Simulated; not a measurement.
# Calculated records

```
! title: CaIn (Pm-3m): phonons and vibrational spectra
! method: DFT PBEsol, scalar-relativistic, plane waves, PAW; PAW set soft_1
! program: unnamed code
! settings of one run: cutoff 420 eV, 12×12×12 k-mesh, 4×4×4 q-mesh, Methfessel-Paxton occupations, smearing width 0.2 eV, PAW set soft 1
! cost: 4 runs, 5.3 min in all on 4 threads of Arm Neoverse V2, shared host (the runs of this entry)
! notes: With no gap, or one that is small against the smearing, the frequencies hang on the k mesh and the smearing, most of all near Kohn anomalies. The phonon runs are without spin polarisation, although the cell has an odd electron count. The PAW files were made for PBE and serve the other functionals too. These are harmonic frequencies at zero temperature: anharmonic shifts, linewidths and thermal expansion are left out.
! space group after relaxation (within 0.01 Å): Pm-3m
! volume per atom: 27.3 Å³
! electronic character: no gap on this mesh
! highest optical mode at the zone centre (no LO-TO term): 159 cm⁻¹
! lowest optical zone-centre mode: 159 cm⁻¹
! lowest mode on the q mesh (acoustic modes at Γ apart): 22.6 cm⁻¹
! highest frequency on the path or at a solved wavevector: 195 cm⁻¹
! zero-point energy per atom: 21.4 meV
! heat capacity at 300 K: 24.2 J/(mol atoms K)
! vibrational entropy at 300 K: 43.5 J/(mol atoms K)
! Debye temperature (second moment): 237 K
! imaginary modes on the 4×4×4 q mesh: none
CELL_PARAMETERS angstrom
3.79214 0.00000 0.00000
0.00000 3.79214 0.00000
0.00000 0.00000 3.79214
ATOMIC_POSITIONS crystal
Ca 0.00000 0.00000 0.00000
In 0.50000 0.50000 0.50000
```

[Logs are printed without paths, hosts, clocks, repeated set-up lines and the standing remarks that a program may print on its own settings, such as how far it seeks lower states.]

[Hosts, paths, dates, database ids (printed as entryN), source tags and the programs' standing remarks are cut or masked in the printed files.]
